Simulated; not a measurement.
# RbIO3 (R3m):H_i (bond centre, by O), thermodynamic levels from a 60-atom cell

Aim: at which Fermi levels does H_i (bond centre, by O) in RbIO3 (R3m) change its charge? The model is a cell of 60 host atoms with 1 H put in.

Method: place-levels on PBEsol runs: charge-transition levels and formation energies with image-charge correction and potential alignment at the atomic sites.

Report form: the programs' logs are mostly left out.

## 1. Set-up

The cell holds 61 atoms: 12 Rb, 12 I, 36 O and 1 H. Its edges and angles: a = 10.058 Å, b = 10.058 Å, c = 12.619 Å, α = 71.7°, β = 71.7°, γ = 65.8°. It derives from RbIO3 (space group R3m). Nearest the centre at fractional (0.509, 0.437, 0.318): H61 at 0.00 Å, I11 at 0.91 Å, O23 at 0.93 Å, O14 at 2.17 Å, O29 at 2.17 Å, O30 at 2.81 Å, O17 at 2.81 Å, Rb5 at 3.39 Å.

Known beforehand: the electronic dielectric constant, (4.11, 4.11, 3.51), and the static one, (9.15, 9.15, 7.48), from a response run on this crystal (DFPT, PBEsol) at that run's own cell.

The cell's shortest repeat is 10.1 Å.

## 2. The runs of each charge state

A transition level is the Fermi level at which two charge states cost the same, so each charge needs its own total energy, at its own relaxed structure.

Each atom starts 0.05 Å or so off its site in a random direction. Forces are taken at one point at (¼, ¼, ¼). The cell holds 1 electron more than the neutral one, with a uniform background that keeps it neutral on the whole.

The sampling was tested on the host first: at the k-points planned (1x1x1 shifted 0.25 0.25 0.25) its energy lies -0.004 eV an atom from the dense-mesh value, under the bound of 0.02 eV set for this test; that bounds the host's error, not the defect's.

One of the inputs; charge, spin and start change from state to state.

File qm1.relax/input.yaml:

```yaml
crystal:
  lattice:
    - [-3.1548727, 5.46439986, 7.83265126]
    - [6.3097454, 5.0e-08, 7.8326513]
    - [6.3097454, 10.92879962, -7.0e-08]
  atoms:
    - { symbol: Rb, position: [0.2571769, 0.2571769, 0.37141155] }
    - { symbol: Rb, position: [0.2571769, 0.59051023, 0.03807822] }
    - { symbol: Rb, position: [0.2571769, 0.92384356, 0.20474488] }
    - { symbol: Rb, position: [0.7571769, 0.09051023, 0.28807822] }
    - { symbol: Rb, position: [0.7571769, 0.42384356, 0.45474488] }
[... 5 atom lines left out ...]
    - { symbol: I, position: [0.50137521, 0.50137521, 0.24931239] }
[... 2 atom lines left out ...]
    - { symbol: O, position: [0.29807874, 0.59345319, 0.27711702] }
[... 2 atom lines left out ...]
    - { symbol: O, position: [0.79807874, 0.42678652, 0.19378368] }
[... 4 atom lines left out ...]
    - { symbol: O, position: [0.51960958, 0.03858902, 0.22121577] }
    - { symbol: O, position: [0.51960958, 0.37192235, 0.38788244] }
    - { symbol: O, position: [0.51960958, 0.70525569, 0.0545491] }
[... 4 atom lines left out ...]
    - { symbol: O, position: [0.51960958, 0.37192235, 0.1663516] }
    - { symbol: O, position: [0.51960958, 0.70525569, 0.33301827] }
[... 1 atom line left out ...]
    - { symbol: Rb, position: [0.2571769, 0.59051023, 0.53807822] }
[... 2 atom lines left out ...]
    - { symbol: Rb, position: [0.7571769, 0.42384356, 0.95474488] }
[... 4 atom lines left out ...]
    - { symbol: I, position: [0.50137521, 0.16804188, 0.58264573] }
[... 2 atom lines left out ...]
    - { symbol: O, position: [0.29807874, 0.26011985, 0.61045035] }
[... 2 atom lines left out ...]
    - { symbol: O, position: [0.79807874, 0.09345319, 0.52711702] }
[... 11 atom lines left out ...]
    - { symbol: O, position: [0.51960958, 0.03858902, 0.49968493] }
    - { symbol: O, position: [0.51960958, 0.37192235, 0.6663516] }
[... 1 atom line left out ...]
    - { symbol: H, position: [0.509396, 0.436964, 0.317734] }
  host:
    repeats: [1, 1, 2]
    atoms:
      - { symbol: Rb, position: [0.2571769, 0.2571769, 0.7428231] }
      - { symbol: Rb, position: [0.2571769, 0.59051023, 0.07615644] }
      # ... 28 more atoms of the perfect host
total_charge: -1
basis:
  ecutwfc: 420
  xc_grid: 2
hamiltonian:
  xc: pbesol
kpoints:
  mp_grid: { grid: [1, 1, 1], shift: [0.25, 0.25, 0.25] }
scf:
  occupations: { method: fixed }
  max_iter: 80
output:
  forces: true
  charged_corrections:
    epsilon: [4.11, 4.11, 3.51]
    static_epsilon: [9.15, 9.15, 7.48]
    defect_position: [0.509396, 0.436964, 0.317734]
relax:
  f_tol: 0.02
  max_steps: 80
  random_displacement: { amplitude: 0.05, seed: 8828 }
checkpoint:
  write: "../qm1.relax.run"
  compress: false
  write_wavefunctions: true
  write_every: 100000
```

On the command line:

```bash
dft run input.yaml --threads 4 --pin off --max-ram 7536MiB --backend cpu --events-out ev --progress --plain --runs-dir out
```

The relaxed structure is kept and the sampling changed to a 2×2×2 shifted mesh.

The run of this state that the levels use, under PBEsol:

File qm1.point/input.yaml:

```yaml
crystal:
  checkpoint: "../qm1.relax.run"
  host: checkpoint
total_charge: -1
basis:
  ecutwfc: 420
  xc_grid: 2
hamiltonian:
  xc: pbesol
kpoints:
  mp_grid: { grid: [2, 2, 2], shift: [0.5, 0.5, 0.5] }
scf:
  occupations: { method: fermi_dirac, width: 0.01 }
  max_iter: 80
output:
  forces: true
  eigenvalues: true
  charged_corrections:
    epsilon: [4.11, 4.11, 3.51]
    static_epsilon: [9.15, 9.15, 7.48]
    defect_position: [0.509396, 0.436964, 0.317734]
  eigenstates: { localisation: true }
  populations: true
  band_densities: [{ bands: [v1, v1] }, { bands: [c1, c1] }]
  write_density: true
  write_potential: true
  volumetric_format: npy
checkpoint:
  read: "../qm1.relax.run"
  write: "../qm1.point.run"
  compress: false
  write_wavefunctions: false
  write_every: 100000
```

Relaxations under PBEsol at one point at (¼, ¼, ¼); times on 4 threads of Arm Neoverse V2, shared host:

```
charge  moment (μB)  occupations    outcome  steps  largest displacement against the far atoms (Å)     time
    −1            0        fixed  converged     33                                            1.47  6.9 min
     0            1        fixed  converged     30                                            1.50   13 min
    +1            0        fixed  converged     23                                            1.51    5 min
```

Single points under PBEsol at a 2×2×2 shifted mesh; times on 4 threads of Arm Neoverse V2, shared host:

```
charge  moment (μB)  occupations    outcome     time
    −1            0  fermi-dirac  converged  1.8 min
     0            1  fermi-dirac  converged    4 min
    +1            0  fermi-dirac  converged  2.2 min
```

Distances (Å) from H61 to the nearest atoms after relaxation with PBEsol:

```
charge  moment (μB)      1.      2.      3.      4.       5.       6.
    −1            0  O 0.98  O 2.23  I 2.30  I 2.42  Rb 2.93  Rb 3.01
     0            1  O 0.98  O 1.94  O 2.40  I 2.46   I 2.58  Rb 2.75
    +1            0  O 0.99  O 2.04  I 2.49  O 2.53   I 2.58  Rb 2.82
```

## 3. Placing the levels, PBEsol

A charged cell interacts with its images and the background, and its potential has another zero than the host's. place-levels removes the first by a point-charge model, screened by the static dielectric constant since the ions have relaxed around the charge, and the second by comparing potentials at atoms far from the defect.

The host is a run of the defect-free crystal in the same cutoffs, grids and k-points, so that basis and sampling errors cancel in part in the differences. Its band edges come from a run of the primitive cell that searches the zone for them. The host is run in a cell of 30 atoms on a matching mesh. Chemical potentials are energies per atom of H (H2 molecule), run with the same functional and cutoff.

File levels.point.yaml:

```yaml
host:
  run: host.point.run
  levels_from: { run: edges.point.run }
states: [qm1.point.run, q0_M1.point.run, qp1.point.run]
geometry_from:
  qm1.point.run: qm1.relax.run
  q0_M1.point.run: q0_M1.relax.run
  qp1.point.run: qp1.relax.run
  host.point.run: host.relax.run
chemical_potentials:
  H:
    energy: -15.609288
    dataset: "<sha256 of the dataset>"
epsilon: [4.11, 4.11, 3.51]
static_epsilon: [9.15, 9.15, 7.48]
vertical:
  - { from: qm1.point.run, to: qm1.point_neutral.run }
  - { from: qp1.point.run, to: qp1.point_neutral.run }
```

On the command line:

```bash
dft place-levels levels.point.yaml -- --threads 4 --pin off --max-ram 7536MiB
```

Elapsed: 0.27 s, on 4 threads of Arm Neoverse V2, shared host.

Levels between the charges placed, in eV above the valence top:

```
        gap (eV)  (+1/0)  (0/−1)
PBEsol      2.45    1.96    1.73
```

Corrections by state:

```
charge  moment (μB)  image terms and alignment (eV)  band filling (eV)                               ε used  over the lowest of its charge, as the program ranks them, band filling apart (eV)
    +1          0.0                           0.235                  -  principal values (7.48, 9.15, 9.15)                                                                              0.000
     0          1.0                           0.000                  -                                    -                                                                              0.000
    −1          0.0                           0.180                  -  principal values (7.48, 9.15, 9.15)                                                                              0.000
```

The charged structures listed were also run neutral, and place-levels reads from each pair, by the potential or the spins, how wide the charge is by which they differ; that can be the carrier of either run.

```
charge  rms radius (Å)  spread where it is widest against the cell (Å)  wide from (Å)  reading
    +1             5.3                                            3.20           1.55     wide
    −1             2.6                                            2.09           2.03     wide
```

The neutral runs of these pairs need not share the spin of the lowest neutral state, and very wide values only mean spread over the cell.

From the program's caveats on the states, each cut to its opening words:

- charge +1: it parts from the run at its places by a charge that spreads by about 3.2 Å along one vector (1.6 Å or more is wide), by its potential at epsilon [4.11, 4.11, [...]
- charge +1: the host's ions (past the first shell or, of a walk that freed a part, those that it held) aren't shown at rest: they stand up to 0.660 Å off their sites, 2.14 [...]
- charge +1: the far atoms show a dipole or second moment of the defect's charge, for which the correction takes or leaves out 0.062 eV: further moments aren't read, and [...]
- charge +1: its sublattices stand up to 0.0284 Å off the host's, which by the two runs' forces adds about +0.04 eV to its energy against the host's, and moves the band [...]
- charge 0 (1 μB): its sublattices stand up to 0.0127 Å off the host's, which by the two runs' forces adds about +0.02 eV to its energy against the host's, and moves the band [...]
- charge −1: it parts from the run at its places by a charge that spreads by about 2.1 Å along one vector (2 Å or more is wide), by its potential at epsilon [4.11, 4.11, [...]
- charge −1: its alignment with the host at atomic sites is doubtful: the mean over the far sites moves by +0.0743 eV from their farther parts to their nearer, more than [...]
- charge −1: the far atoms show a dipole or second moment of the defect's charge, for which the correction takes or leaves out 0.058 eV: further moments aren't read, and [...]

Chemical potentials of the elements' reference phases, run alike. Formation energy by charge state (elemental references; gap 2.45 eV):

```
charge  at valence top (eV)  at conduction bottom (eV)  correction included (eV)
    +1                -1.30                       1.15                      0.24
     0                 0.67                       0.67                      0.00
    −1                 2.40                      -0.05                      0.18
```

Fermi level (eV), lowest formation energy (eV) and a bar from the least value:
```
     0.00      -1.30 
     0.22      -1.07 ####
     0.45      -0.85 #######
     0.67      -0.63 ###########
     0.89      -0.41 ###############
     1.11      -0.18 ###################
     1.34       0.04 #######################
     1.56       0.26 ##########################
     1.78       0.49 ##############################
     2.00       0.39 ############################
     2.23       0.17 #########################
     2.45      -0.05 #####################
```

## 4. Effect of the sampling

The relaxations' own energies give the levels at their sampling, for comparison.

File levels.relax_mesh.yaml:

```yaml
host:
  run: host.relax.run
  levels_from: { run: edges.relax.run }
states: [qm1.relax.run, q0_M1.relax.run, qp1.relax.run]
chemical_potentials:
  H:
    energy: -15.609288
    dataset: "<sha256 of the dataset>"
```

On the command line:

```bash
dft place-levels levels.relax_mesh.yaml -- --threads 4 --pin off --max-ram 7536MiB
```

Run time: 0.11 s. Hardware: 4 threads.

Levels between neighbouring charges, in eV above the valence top:

```
                        gap (eV)  (+1/0)  (0/−1)
one point at (¼, ¼, ¼)      2.45    1.96    1.77
  a 2×2×2 shifted mesh      2.45    1.96    1.73
```

Going from one point at (¼, ¼, ¼) to a 2×2×2 shifted mesh moves the levels that carry no band-filling term by up to 0.04 eV and formation energies against the elements by up to 0.06 eV.

## 5. A changed set-up

In this try the input is made faulty on purpose, to show what that does.

Another version of the file is tried.

levels.try0.yaml is levels.point.yaml with these lines changed:

```diff
+defect_position:
+  qm1.point.run: [0.0094, 0.937, 0.8177]
+  qp1.point.run: [0.0094, 0.937, 0.8177]
```

On the command line:

```bash
dft place-levels levels.try0.yaml -- --threads 4 --pin off --max-ram 7536MiB
```

It took 0.25 s on 4 threads of Arm Neoverse V2, shared host.

The change: the charge placed away from the defect.

No levels were formed: the file was rejected.

## 6. What a wrong or other choice does

A choice is tested by changing it alone.

levels.try1.yaml is levels.point.yaml with these lines changed:

```diff
-epsilon: [4.11, 4.11, 3.51]
-static_epsilon: [9.15, 9.15, 7.48]
+epsilon: 1.0001
+static_epsilon: 1.0001
```

On the command line:

```bash
dft place-levels levels.try1.yaml -- --threads 4 --pin off --max-ram 7536MiB
```

Wall time 0.26 s (4 threads of Arm Neoverse V2, shared host).

The change: no screening of the image charge.

Levels in eV above the valence top; the changed ones are not the defect's:

```
           gap (eV)  (+1/0)  (0/−1)
  changed      2.45    0.85    2.84
as set up      2.45    1.96    1.73
```

The largest shift is 1.12 eV.

## 7. Results

```yaml
gap_of_the_host: 2.45 eV (PBEsol)
level_plus_1_over_0: 1.96 eV above the valence top, not a change between lowest states
level_0_minus_1: 1.73 eV above the valence top, not a change between lowest states
level_plus_1_minus_1: 1.85 eV above the valence top
lowest_of_the_charges_placed_just_above_the_valence_top_0p02_ev: +1
lowest_of_the_charges_placed_just_below_the_conduction_bottom_0p02_ev: −1
lowest_formation_energy_at_mid_gap_of_the_charges_run_elemental_references: -0.07 eV
```

In words: Of the charges placed (−1, 0 and +1), the lowest changes at 1.85 eV (+1/−1) above the valence top, in a gap of 2.45 eV. (+1/−1) passes over charge 0, which lies 0.12 eV above the two there; a lower structure or spin state of it, if missed, would change that. Charges above +1 and below −1 were not placed, so these runs say nothing of levels that involve them. States placed: +1 at 0 μB; 0 at 1 μB; −1 at 0 μB. Other spin states or structures, where not listed, weren't placed. At charge −1, 0 and +1 the atom put in ends up to 1.5 Å from its starting place, so the name tells the start alone and the levels can join different sites. H is taken at its element; compounds, which aren't counted here, bound the chemical potentials and would shift these formation energies. Going from one point at (¼, ¼, ¼) to a 2×2×2 shifted mesh moves the levels that carry no band-filling term by up to 0.04 eV and formation energies against the elements by up to 0.06 eV. The program doubts the alignment of potentials for at least one state, a sign that the cell is small. Limits: PBEsol makes the gap too small and tends to spread out bound carriers; where a gas molecule sets a chemical potential or the host's formation energy, its binding is uncorrected; spin–orbit coupling, which can matter with heavy atoms, is left out; force components of up to 0.15 eV/Å remain in a run at the final settings.

[Logs are printed without paths, hosts, clocks, repeated set-up lines and the standing remarks that a program may print on its own settings, such as how far it seeks lower states.]

[Hosts, paths, dates, database ids (printed as entryN), source tags and the programs' standing remarks are cut or masked in the printed files.]

[Where a table of states has a column of steps, it counts the stored structures, which are thinned; the runs took as many ionic steps or more.]

[A defect's name tells the site on which it was built; relaxed atoms can leave that site.]

[For some hosts the program warned that the k-mesh of the response run may be too coarse for force constants and the static dielectric constant; such warnings are not shown here.]
